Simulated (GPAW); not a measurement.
# NdAs: parallel, opposed and spinless runs

Does NdAs prefer parallel or opposed moments, or none?

Method: PBE with U = 6 eV on Nd f; plane waves with GPAW's PAW setups, scalar-relativistic, in GPAW 26.7.0.

### Step 1. The structure

It takes space group Fm-3m (No. 225, cubic). The conventional cell has a = 5.958 Å, b = 5.958 Å, c = 5.958 Å, α = 90.00°, β = 90.00°, γ = 90.00°. Nearest to Nd lie 6 As at 2.98 Å. As has 6 Nd at 2.98 Å nearest. Farther neighbours are not listed.

The settings of this session are not all sound (see the inputs), so it shows what such settings give, not the properties of the crystal.

### Step 2. Run 1 (ferro +)

Parallel moments need no larger cell; this start tests for a ferromagnetic state only. A Hubbard U of customary size acts on the open shell; it was not fitted to this crystal.

order1.py reads:

```python
import json
import numpy as np
from ase import Atoms
from ase.parallel import paropen, parprint
from gpaw import GPAW

atoms = Atoms(['Nd', 'As'],
    cell=[[0.0, 2.979, 2.979],
         [2.979, 0.0, 2.979],
         [2.979, 2.979, 0.0]],
    scaled_positions=[[0.0, 0.0, 0.0],
         [0.5, 0.5, 0.5]],
    pbc=True,
    magmoms=[3.0, 0.0])
atoms.calc = GPAW(mode={'name': 'pw', 'ecut': 560.0},
    xc='PBE',
    kpts={'size': (6, 6, 6), 'gamma': True},
    occupations={'name': 'fermi-dirac', 'width': 0.1},
    convergence={'density': 0.0001, 'energy': 1e-05},
    maxiter=200,
    setups={'Nd': ':f,6.0'},
    symmetry={'tolerance': 1e-4},
    txt='order1.txt')
e = atoms.get_potential_energy(force_consistent=True)
res = {'free_energy': e, 'energy_sigma0': atoms.get_potential_energy(), 'fermi_energy': atoms.calc.get_fermi_level()}
res['moments'] = atoms.get_magnetic_moments().tolist()
res['total'] = atoms.get_magnetic_moment()
parprint('site moments (muB):', np.round(res['moments'], 3))
parprint(f"total moment: {res['total']:.3f} muB")
parprint(f'free energy: {e:.6f} eV')
atoms.calc.write('order1.gpw')
with paropen('results.json', 'w') as f:
    json.dump(res, f)
```

Launch:

```bash
OMP_NUM_THREADS=1 python3 order1.py > order1.log
```

Numbers of over 12 decimals in the logs are rounded to 6 here.

What it wrote:

```text
site moments (muB): [ 2.938 -0.048]
total moment: 2.986 muB
free energy: -12.235023 eV

--- order1.txt ---
Input parameters:
  mode=PW(ecut=560.0),
  convergence={'density': 0.0001, 'energy': 1e-05},
  kpts=MonkhorstPack(size=(6, 6, 6), gamma=True),
  maxiter=200,
  occupations=Occupations(name='fermi-dirac', width=0.1),
  setups={'Nd': ':f,6.0'},
  symmetry=Symmetry(tolerance=0.0001),
  xc=XC(name='PBE')

Diagonalizing LCAO Hamiltonian
Converting LCAO to pw mode

                As

       Nd

Atoms  # Å, Bohr magnetons
|   | symbol |        x |        y |        z |    initial magnetic moments |
|---|--------|----------|----------|----------|-----------------------------|
| 0 |     Nd | 0.000000 | 0.000000 | 0.000000 | ( 0.0000,  0.0000,  3.0000) |
| 1 |     As | 2.979000 | 2.979000 | 2.979000 | ( 0.0000,  0.0000,  0.0000) |

Unit cell  # Å
| periodic |        x |        y |        z |  lengths |    angles |
|----------|----------|----------|----------|----------|-----------|
|      yes | 0.000000 | 2.979000 | 2.979000 | 4.212942 | 60.000000 |
|      yes | 2.979000 | 0.000000 | 2.979000 | 4.212942 | 60.000000 |
|      yes | 2.979000 | 2.979000 | 0.000000 | 4.212942 | 60.000000 |

Number of symmetries: 48

BZ-sampling:
  Number of BZ points: 216
  Number of IBZ points: 16

  Monkhorst-Pack size: [6, 6, 6]
  Monkhorst-Pack shift: [0.083333, 0.083333, 0.083333]

K-points  # in reciprocal-cell coordinates
|     |                                coordinates |     weight |
|-----|--------------------------------------------|------------|
|   0 | (  0.00000000,   0.00000000,   0.00000000) | 0.00462963 |
|   1 | (  0.16666667,   0.16666667,   0.00000000) | 0.02777778 |
|   2 | (  0.16666667,   0.16666667,   0.16666667) | 0.03703704 |
|   3 | (  0.33333333,   0.16666667,   0.16666667) | 0.05555556 |
|   4 | (  0.33333333,   0.33333333,  -0.33333333) | 0.05555556 |
|   5 | (  0.33333333,   0.33333333,   0.00000000) | 0.02777778 |
|   6 | (  0.33333333,   0.33333333,   0.16666667) | 0.11111111 |
|   7 | (  0.33333333,   0.33333333,   0.33333333) | 0.03703704 |
|   8 | (  0.50000000,   0.33333333,  -0.33333333) | 0.11111111 |
|   9 | (  0.50000000,   0.33333333,  -0.16666667) | 0.05555556 |
| ... |                                            |            |
|  15 | (  0.50000000,   0.50000000,   0.50000000) | 0.01851852 |

Plane wave coefficients: 1639
Cutoff: 560.0 eV

Spin-components: 2 (collinear spins)
Bands:           18
Projectors:      13
Spin-degeneracy: 1
Datatype:        complex128

Parallelization:
  kpt:    1
  domain: 1
  band:   1

Density:
  Valence electrons: 19.0
  Components: 2
  Grid points: [24 24 24]
  Charge: 0.0  # |e|

Potential:
  Grid points: [24 24 24]

species:
  Nd:
    name:    Neodymium
    Z:       60.0
    valence: 14
    core:    46
    charge:  0.0  # [|e|]
    Hubbard: {U: 6.0,  # eV
              l: 3,
              scale: True}
    compensation charges:
      type: gauss
      rc: 0.35  # [Å]
      lmax: 2
    cutoffs:
      filter: 1.17  # [Å]
      core: 2.04  # [Å]
    projectors
    | kind |    occ | energy [eV] | rcut [Å] |
    |------|--------|-------------|----------|
    |   5s |  2.000 |     -40.464 |    1.164 |
    |   6s |  2.000 |      -3.502 |    1.164 |
    |   5p |  6.000 |     -22.090 |    1.164 |
    |   6p |  0.000 |      -1.232 |    1.164 |
    |   5d |  0.000 |      -1.918 |    1.164 |
    |   4f |  4.000 |      -1.747 |    1.164 |
    |    d |        |      25.294 |    1.164 |
    |    f |        |      25.464 |    1.164 |

    Using partial waves for Nd as LCAO basis

  As:
    name:    Arsenic
    Z:       33.0
    valence: 5
    core:    28
    charge:  0.0  # [|e|]
    compensation charges:
      type: gauss
      rc: 0.33  # [Å]
      lmax: 2
    cutoffs:
      filter: 1.87  # [Å]
      core: 2.96  # [Å]
    projectors
    | kind |    occ | energy [eV] | rcut [Å] |
    |------|--------|-------------|----------|
    |   4s |  2.000 |     -14.487 |    1.058 |
    |   4p |  3.000 |      -5.196 |    1.058 |
    |    s |        |      12.725 |    1.058 |
    |    p |        |      22.016 |    1.058 |
    |    d |        |       0.000 |    1.058 |

    Using partial waves for As as LCAO basis

Reference energy: -323383.868127  # eV

eigensolver:
  PPCG
  Converge bands: occupied
  niter=2

density mixing:
  MSR1-Mixer
  Pratt-step length: 0.05
  Maximum mixing coefficient: 0.75
  Old densities: 10
  SVD Regularization: 0.005
  Good broyden scale: 1.0
  Trust region scale: 1.0
  Backstep threshold: 4.0
  History deletion threshold: 6.0
  Fourier metric: weight=20.0, sigma=0.015

occupation numbers:
  Fermi-Dirac:
    width: 0.1000  # eV

poisson solver:
  ecut: 4480.0  # eV

xc functional:
  name: PBE with 2 nearest neighbor stencil

convergence criteria:
- Maximum integral of absolute [dens]ity change: 0.0001 electrons / valence electron
- Maximum [total energy] change in last 3 cyles: 1e-05 eV / valence electron
- Maximum integral of absolute [eigenst]ate change: 4e-08 eV^2 / valence electron
maximum number of iterations: 200

SCF iterations
|iter     |      energy | eigst |  dens |  magmom |
|---------|-------------|-------|-------|---------|
|iter:   1|       0s |  -17.465015 | +0.51 |       |  +3.0058|
|iter:   2|       2s |  -10.299474 | -0.65 | -0.34 |  +2.8757|
|iter:   3|       5s |   -7.431346 | -0.22 | -0.61 |  +2.8244|
|iter:   4|       6s |   -7.551446 | -1.80 | -1.05 |  +2.8753|
|iter:   5|       8s |   -8.132856 | -1.93 | -1.16 |  +3.0212|
|iter:   6|      10s |   -8.344207 | -2.12 | -1.22 |  +3.1371|
|iter:   7|      11s |   -9.215917 | -2.14 | -1.77 |  +3.1445|
|iter:   8|      13s |  -12.101944 | -0.63 | -1.54 |  +3.1239|
|iter:   9|      15s |  -12.266026 | -2.49 | -1.57 |  +3.1065|
|iter:  10|      16s |  -11.886418 | -2.65 | -1.68 |  +3.0923|
|iter:  11|      18s |  -11.932039 | -2.72 | -1.69 |  +3.0669|
|iter:  12|      20s |  -12.006227 | -3.19 | -1.85 |  +3.0486|
|iter:  13|      22s |  -12.217435 | -1.90 | -1.93 |  +3.0060|
|iter:  14|      24s |  -12.068072 | -2.10 | -2.43 |  +3.0285|
|iter:  15|      26s |  -12.230443 | -1.97 | -2.03 |  +2.9837|
|iter:  16|      28s |  -12.222383 | -2.87 | -2.45 |  +2.9935|
|iter:  17|      30s |  -12.228843 | -3.54 | -2.73 |  +2.9843|
|iter:  18|      33s |  -12.228826 | -5.26 | -3.23 |  +2.9856|
|iter:  19|      35s |  -12.228826c| -6.15 | -3.71 |  +2.9860|
|iter:  20|      37s |  -12.228825c| -7.20 | -4.22c|  +2.9860|
|iter:  21|      38s |  -12.228824c| -7.70c| -4.71c|  +2.9859|

Converged in 21 steps
Energy contributions relative to reference atoms: (reference = -323383.868127)

Energy contributions:
  Kinetic:         -40.376248
  Coulomb:          31.342834
  Zero:              2.433415
  External:          0.000000
  Xc:               -5.622625
  Entropy:          -0.012399
  Spinorbit:         0.000000
  ----------------------------
  Free energy:     -12.235023
  Extrapolated:    -12.228824

dipole moment: (-36.972894, -36.972894, -36.972894)  # |e|*Ang

Total magnetic moment: (0.000000, 0.000000, 2.985926)

Local magnetic moments
|        x |        y |         z |
|----------|----------|-----------|
| 0.000000 | 0.000000 |  2.938166 |  # Nd   0
| 0.000000 | 0.000000 | -0.047578 |  # As   1

Fermi level: 8.272
Eigenvalues  # (at kpt = [0.000, 0.000, 0.000])
| band index |      eig [eV] | occ [0-1] |      eig [eV] | occ [0-1] |
|------------|---------------|-----------|---------------|-----------|
|          0 |       -29.609 |     1.000 |       -28.219 |     1.000 |
|          1 |       -10.428 |     1.000 |        -9.400 |     1.000 |
|          2 |       -10.428 |     1.000 |        -9.400 |     1.000 |
|          3 |       -10.428 |     1.000 |        -9.400 |     1.000 |
|          4 |        -2.126 |     1.000 |        -2.144 |     1.000 |
|          5 |         3.591 |     1.000 |         8.555 |     0.056 |
|          6 |         3.591 |     1.000 |         8.555 |     0.056 |
|          7 |         3.591 |     1.000 |         8.555 |     0.056 |
|          8 |         9.145 |     0.000 |         9.837 |     0.000 |
|          9 |         9.145 |     0.000 |         9.837 |     0.000 |
|         10 |         9.145 |     0.000 |         9.837 |     0.000 |
|         11 |         9.615 |     0.000 |        10.950 |     0.000 |
|         12 |         9.615 |     0.000 |        10.950 |     0.000 |
|         13 |         9.615 |     0.000 |        11.265 |     0.000 |
|        ... |               |           |               |           |
|         17 |        10.188 |     0.000 |        12.070 |     0.000 |

No gap
No difference between direct/indirect transitions
```

Elapsed: 46 s, on 1 MPI rank of Intel Xeon Platinum 8559C (Emerald Rapids), shared host; peak memory 0.21 GiB.

This step gave:

```
magnetization  : 2.986 μB
final state    : ferromagnetic
largest moment : 2.938 μB
```

After 21 cycles the largest moment stands at 2.94 μB.

### Step 3. Order 2, typed as antiferro q=(0,0,1/2) +-

Another pattern of signs weighs the neighbour shells otherwise.

The cell is doubled to 4 atoms to hold this order. Its mesh is chosen so that both cells sample the same points.

order2.py is the script of step 2 with these lines changed:

```diff
@@ -6,13 +6,15 @@
 
-atoms = Atoms(['Nd', 'As'],
+atoms = Atoms(['Nd', 'Nd', 'As', 'As'],
     cell=[[0.0, 2.979, 2.979],
          [2.979, 0.0, 2.979],
-         [2.979, 2.979, 0.0]],
+         [5.958, 5.958, 0.0]],
     scaled_positions=[[0.0, 0.0, 0.0],
-         [0.5, 0.5, 0.5]],
+         [0.0, 0.0, 0.5],
+         [0.5, 0.5, 0.25],
+         [0.5, 0.5, 0.75]],
     pbc=True,
-    magmoms=[3.0, 0.0])
+    magmoms=[3.0, -3.0, 0.0, 0.0])
 atoms.calc = GPAW(mode={'name': 'pw', 'ecut': 560.0},
     xc='PBE',
-    kpts={'size': (6, 6, 6), 'gamma': True},
+    kpts={'size': (6, 6, 3), 'gamma': True},
     occupations={'name': 'fermi-dirac', 'width': 0.1},
@@ -22,3 +24,3 @@
     symmetry={'tolerance': 1e-4},
-    txt='order1.txt')
+    txt='order2.txt')
 e = atoms.get_potential_energy(force_consistent=True)
@@ -30,3 +32,3 @@
 parprint(f'free energy: {e:.6f} eV')
-atoms.calc.write('order1.gpw')
+atoms.calc.write('order2.gpw')
 with paropen('results.json', 'w') as f:
```

Launch:

```bash
OMP_NUM_THREADS=1 python3 order2.py > order2.log
```

What it wrote:

```text
Input parameters:
  mode=PW(ecut=560.0),
  convergence={'density': 0.0001, 'energy': 1e-05},
  kpts=MonkhorstPack(size=(6, 6, 3), gamma=True),
  maxiter=200,
  occupations=Occupations(name='fermi-dirac', width=0.1),
  setups={'Nd': ':f,6.0'},
  symmetry=Symmetry(tolerance=0.0001),
  xc=XC(name='PBE')

Diagonalizing LCAO Hamiltonian
Converting LCAO to pw mode

                         As

                As

                Nd

       Nd

Atoms  # Å, Bohr magnetons
|   | symbol |        x |        y |        z |    initial magnetic moments |
|---|--------|----------|----------|----------|-----------------------------|
| 0 |     Nd | 0.000000 | 0.000000 | 0.000000 | ( 0.0000,  0.0000,  3.0000) |
| 1 |     Nd | 2.979000 | 2.979000 | 0.000000 | ( 0.0000,  0.0000, -3.0000) |
| 2 |     As | 2.979000 | 2.979000 | 2.979000 | ( 0.0000,  0.0000,  0.0000) |
| 3 |     As | 5.958000 | 5.958000 | 2.979000 | ( 0.0000,  0.0000,  0.0000) |

Number of symmetries: 4

BZ-sampling:
  Number of BZ points: 108
  Number of IBZ points: 34

  Monkhorst-Pack size: [6, 6, 3]
  Monkhorst-Pack shift: [0.083333, 0.083333, 0.0]

Plane wave coefficients: 3215
Cutoff: 560.0 eV

Spin-components: 2 (collinear spins)
Bands:           27
Projectors:      26
Spin-degeneracy: 1
Datatype:        complex128

Parallelization:
  kpt:    1
  domain: 1
  band:   1

Density:
  Valence electrons: 38.0
  Components: 2
  Grid points: [24 24 48]
  Charge: 0.0  # |e|

Potential:
  Grid points: [24 24 48]

[... setups left out ...]
Reference energy: -646767.736253  # eV

convergence criteria:
- Maximum integral of absolute [dens]ity change: 0.0001 electrons / valence electron
- Maximum [total energy] change in last 3 cyles: 1e-05 eV / valence electron
- Maximum integral of absolute [eigenst]ate change: 4e-08 eV^2 / valence electron
maximum number of iterations: 200

SCF iterations
|iter     |      energy | eigst |  dens |  magmom |
|---------|-------------|-------|-------|---------|
|iter:   1|       0s |  -34.896879 | +0.95 |       |  +0.0000|
|iter:   2|       8s |  -20.612750 | -0.12 | -0.34 |  -0.0000|
|iter:   3|      15s |  -15.424010 | +0.31 | -0.58 |  +0.0000|
|iter:   4|      26s |  -15.272054 | -0.49 | -0.83 |  -0.0000|
|iter:   5|      38s |  -20.747024 | -0.45 | -1.18 |  +0.0000|
|iter:   6|      49s |  -22.805329 | -0.89 | -0.94 |  -0.0000|
[...]
[... 28 iterations left out ...]
[...]
|iter:  45|     441s |  -23.838888 | -2.43 | -3.73 |  +0.0000|
|iter:  46|     452s |  -23.839507 | -3.76 | -3.08 |  +0.0000|
|iter:  47|     463s |  -23.839537 | -2.94 | -3.11 |  +0.0000|
|iter:  48|     474s |  -23.838395 | -3.50 | -3.72 |  -0.0000|
```

Wall time 8.4 min (1 MPI rank); peak memory 0.35 GiB.

The run was cut off at its time limit.

It was cut off while still iterating. More time helps where the residual falls; where it has stalled, the mixing must change.

### Step 4. Run 3 (antiferro q=(0,1/2,1/2) +-)

Reversing part of the moments tests the sign of the couplings between them.

The cell is doubled to 4 atoms to hold this order. Its mesh is chosen so that both cells sample the same points.

order3.py is the script of step 3 with these lines changed:

```diff
@@ -8,8 +8,8 @@
     cell=[[0.0, 2.979, 2.979],
-         [2.979, 0.0, 2.979],
-         [5.958, 5.958, 0.0]],
+         [5.958, 0.0, 5.958],
+         [5.958, 2.979, 2.979]],
     scaled_positions=[[0.0, 0.0, 0.0],
-         [0.0, 0.0, 0.5],
-         [0.5, 0.5, 0.25],
-         [0.5, 0.5, 0.75]],
+         [0.0, 0.5, 0.0],
+         [0.5, 0.0, 0.5],
+         [0.5, 0.5, 0.5]],
     pbc=True,
@@ -18,3 +18,3 @@
     xc='PBE',
-    kpts={'size': (6, 6, 3), 'gamma': True},
+    kpts={'size': (6, 3, 6), 'gamma': True},
     occupations={'name': 'fermi-dirac', 'width': 0.1},
@@ -24,3 +24,3 @@
     symmetry={'tolerance': 1e-4},
-    txt='order2.txt')
+    txt='order3.txt')
 e = atoms.get_potential_energy(force_consistent=True)
@@ -32,3 +32,3 @@
 parprint(f'free energy: {e:.6f} eV')
-atoms.calc.write('order2.gpw')
+atoms.calc.write('order3.gpw')
 with paropen('results.json', 'w') as f:
```

Launch:

```bash
OMP_NUM_THREADS=1 python3 order3.py > order3.log
```

What it wrote:

```text
UserWarning: The angles between your unit-cell vectors are 30.0, 54.7 and 60.0 degrees.  Results may be wrong!  Please Niggli-reduce your unit-cell so that the angles are closer to 90 degrees:

  from ase.build import niggli_reduce
  niggli_reduce(atoms)

UserWarning: Initial realspace grid (24,48,40) inconsistent with symmetries.
UserWarning: Using symmetrized grid: (48,48,48).

--- order3.txt ---
Input parameters:
  mode=PW(ecut=560.0),
  convergence={'density': 0.0001, 'energy': 1e-05},
  kpts=MonkhorstPack(size=(6, 3, 6), gamma=True),
  maxiter=200,
[...]
|---------|-------------|-------|-------|---------|
|iter:   1|       0s |  -34.874746 | +0.97 |       |  +0.0000|
|iter:   2|      23s |  -20.591511 | -0.14 | -0.34 |  +0.0000|
|iter:   3|      53s |  -15.157837 | +0.25 | -0.58 |  -0.0000|
|iter:   4|      76s |  -14.998842 | -0.48 | -0.88 |  +0.0000|
|iter:   5|     104s |  -17.907765 | -0.75 | -1.19 |  -0.0000|
|iter:   6|     131s |  -21.343151 | -0.95 | -0.98 |  +0.0000|
[...]
|iter:  19|     480s |  -24.408910 | -2.30 | -2.31 |  -0.0000|
|iter:  20|     507s |  -24.445974 | -2.03 | -2.42 |  -0.0000|
|iter:  21|     534s |  -24.450335 | -3.22 | -2.71 |  -0.0000|
|iter:  22|     561s |  -24.450899 | -3.43 | -3.21 |  -0.0000|
```

Wall time 11 min (1 MPI rank); peak memory 0.58 GiB.

The program warns that the cell vectors are strongly skewed. A reduced cell would be the safer input.

The run was cut off at its time limit.

The skewed cell forces a large grid; a reduced cell would run far faster.

### Step 5. Start 4: no spin polarisation

A run without seeds gives the energy of the state without moments.

nospin.py reads:

```python
import json
import numpy as np
from ase import Atoms
from ase.parallel import paropen, parprint
from gpaw import GPAW

atoms = Atoms(['Nd', 'As'],
    cell=[[0.0, 2.979, 2.979],
         [2.979, 0.0, 2.979],
         [2.979, 2.979, 0.0]],
    scaled_positions=[[0.0, 0.0, 0.0],
         [0.5, 0.5, 0.5]],
    pbc=True)
atoms.calc = GPAW(mode={'name': 'pw', 'ecut': 560.0},
    xc='PBE',
    kpts={'size': (6, 6, 6), 'gamma': True},
    occupations={'name': 'fermi-dirac', 'width': 0.1},
    convergence={'density': 0.0001, 'energy': 1e-05},
    maxiter=200,
    setups={'Nd': ':f,6.0'},
    symmetry={'tolerance': 1e-4},
    txt='nospin.txt')
e = atoms.get_potential_energy(force_consistent=True)
res = {'free_energy': e, 'energy_sigma0': atoms.get_potential_energy(), 'fermi_energy': atoms.calc.get_fermi_level()}
parprint(f'free energy: {e:.6f} eV')
atoms.calc.write('nospin.gpw')
with paropen('results.json', 'w') as f:
    json.dump(res, f)
```

Launch:

```bash
OMP_NUM_THREADS=1 python3 nospin.py > nospin.log
```

What it wrote:

```text
free energy: -6.359241 eV

--- nospin.txt ---
Input parameters:
  mode=PW(ecut=560.0),
  convergence={'density': 0.0001, 'energy': 1e-05},
  kpts=MonkhorstPack(size=(6, 6, 6), gamma=True),
  maxiter=200,
  occupations=Occupations(name='fermi-dirac', width=0.1),
  setups={'Nd': ':f,6.0'},
  symmetry=Symmetry(tolerance=0.0001),
  xc=XC(name='PBE')

Diagonalizing LCAO Hamiltonian
Converting LCAO to pw mode

[...]
|------------|---------------|-----------|
|          0 |       -28.742 |     2.000 |
|          1 |        -9.756 |     2.000 |
|          2 |        -9.756 |     2.000 |
|          3 |        -9.756 |     2.000 |
|          4 |        -2.230 |     2.000 |
[...]
|         12 |         9.822 |     0.000 |
|         13 |         9.822 |     0.000 |
|         14 |        10.759 |     0.000 |
|         15 |        10.759 |     0.000 |

No gap
No difference between direct/indirect transitions


[key lines of the parts left out:]
Free energy:      -6.359241
Converged in 16 steps
dipole moment: (-36.912260, -36.912260, -36.912260)  # |e|*Ang
Fermi level: 8.315
```

Wall time 19 s (1 MPI rank); peak memory 0.18 GiB.

Numbers from this step:

* final state: non-magnetic (no spin polarisation)

It lies 5876 meV a seeded atom over the first start.

### Step 6. The states side by side

These are free energies at a smearing of 0.1 eV, so its entropy term is in the differences. They are divided by the number of seeded atoms, so that cells of unlike size compare. Wavevectors q in the names are fractions of the reciprocal vectors of the first run's cell.

Orders:

| start | final state | typed order kept | energy over the lowest (meV a seeded atom) | largest site moment (μB) | net moment (μB a primitive cell) | mesh matched | CPU time (s) |
| --- | --- | --- | --- | --- | --- | --- | --- |
| ferro + | ferromagnetic | yes | 0 | 2.938 | 2.986 | yes | 45.47 |
| no spin polarisation | non-magnetic | - | 5876 | 0 | 0 | yes | 19 |

### Step 7. Results

| Item | Value |
| --- | --- |
| lower run | with moments |
| largest site moment | 2.94 μB |
| next state | non-magnetic, 5876 meV a seeded atom higher |
| run without spin seeds, over the lowest | 5876 meV a seeded atom |

No opposed order could be compared. The parallel start holds moments up to 2.94 μB. 2 starts gave no converged result and are missing from the ranking; a lower order may hide there. Under a U a spinless open shell is left with part-filled orbitals, which the U penalises, so its energy is no clean measure of what the moments gain. No antiferromagnetic order was obtained, so the session says nothing on how the moments order. Open f shells have many stationary orbital fillings, so the state need not be the lowest, and spin-only moments miss the orbital part.

[Logs and program files are shortened in this print: banners, set-up blocks, solver, clock and traceback lines can be left out without a mark of their own.]

[Logs are printed without paths, hosts, clocks, repeated set-up lines and the standing remarks that a program may print on its own settings, such as how far it seeks lower states.]

[Hosts, paths, dates, database ids (printed as entryN), source tags and the programs' standing remarks are cut or masked in the printed files.]

[Where a cell is said to come from a database of computed structures, the database is the Materials Project.]
